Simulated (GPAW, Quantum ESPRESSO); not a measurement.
Consider MgO (Periclase, Fm-3m).

```
Mg O
1.0
     0.00000    2.10850    2.10850
     2.10850    0.00000    2.10850
     2.10850    2.10850    0.00000
Mg O
1 1
Direct
  0.00000 0.00000 0.00000
  0.50000 0.50000 0.50000
```

Absorber: atom 1, with 6 O at 2.11 Å (octahedral, site symmetry m-3m). Method: Quantum ESPRESSO XSpectra, PBE, full core hole (charged cell), 26-atom cell with 6.7 Å between holes, 4×4×4 k points, dipole transitions, Lorentzian half width 0.3 eV up to 4 eV, rising linearly to 2.5 eV at 25 eV (counted from xe0, 2.1 eV below the zero used here).

The database entry behind the starting cell differs from later determinations by our own check (about 0.1 % long), so it need not match the best structure at ambient conditions.

**Question.** What does the Mg K edge look like?

Main maxima up to 24 eV above the zero (height): 3.8 eV (1.62), 10.0 eV (1.83) and 21.2 eV (0.76). A K edge sees empty p states on the absorber. The total-energy difference plus the lowest empty eigenvalue puts the zero at 1316.00 eV. One term is added: -12.99 eV, since the hole is spin-paired here and a spin-polarised one costs that much less in the free atom (computed apart). The photon energy is then 1303.01 eV. The tabulated edge of the element is 1303 eV. The functional and the charged cell's background leave an error of a few eV in such absolute values.

The Mg K spectrum (energy from the lowest empty level; intensity scaled to a mean of 1 over the first 20 eV; the points at xe0, where the cut of filled states can leave a spike, are interpolated):

```
E (eV)  intensity
 -2.00       0.03
 -1.25       0.03
 -0.50       0.04
  0.25       0.06
  1.00       0.10
  1.75       0.18
  2.50       0.56
  3.25       1.45
  4.00       1.60
  4.75       1.30
  5.50       1.11
  6.25       1.10
  7.00       1.29
  7.75       1.49
  8.50       1.65
  9.25       1.74
 10.00       1.83
 10.75       1.71
 11.50       1.47
 12.25       1.19
 13.00       0.95
 13.75       0.80
 14.50       0.71
 15.25       0.65
 16.00       0.61
 16.75       0.61
 17.50       0.63
 18.25       0.66
 19.00       0.70
 19.75       0.73
 20.50       0.75
 21.25       0.76
 22.00       0.75
 22.75       0.73
 23.50       0.71
 24.25       0.67
 25.00       0.63
 25.75       0.58
 26.50       0.54
 27.25       0.52
 28.00       0.50
 28.75       0.49
 29.50       0.48
 30.25       0.47
 31.00       0.47
 31.75       0.48
```

Lifetime broadening is put in by hand, and intensities beyond about 20 eV depend on it and on the partial waves; weight that the partial waves miss at high energy is lost. The structure is a published determination, not relaxed.

What the underlying runs cost (PBE, MgO, cutoff 47 Ry), on shared hosts:

| program | run | atoms | k-mesh | core hole | hardware | wall time |
| --- | --- | --- | --- | --- | --- | --- |
| Quantum ESPRESSO's pw.x | SCF | 2 | 11×11×11 | – | 4 MPI ranks of Arm Neoverse V1 | 4.3 s |
| Quantum ESPRESSO's pw.x | SCF | 26 | 3×3×3 | FCH | 4 MPI ranks of Arm Neoverse V1 | 3.6 min |
| Quantum ESPRESSO's xspectra.x | a stored spectrum broadened anew | 26 | 4×4×4 | FCH | 1 thread of Arm Neoverse V1 | 1.3 s |

Each time is that of one step. Some steps read the files of earlier runs, which need not all be listed here.

[Banner, clock and machine lines of the logs are left out without a mark of their own.]

[Logs are printed without paths, hosts, clocks, repeated set-up lines and the standing remarks that a program may print on its own settings, such as how far it seeks lower states.]

[Hosts, paths, dates, database ids (printed as entryN), source tags and the programs' standing remarks are cut or masked in the printed files.]

[Lists of maxima count a maximum above −3 eV only where it reaches 4 % of the highest in the window and stands out from its surroundings by 2 % of it (1.5 % where it reaches 55 %); shoulders and weaker maxima are passed over, and of the rest the first, up to two pre-edge ones and the few strongest are named.]

[This study's Quantum ESPRESSO runs used version 7.5.]
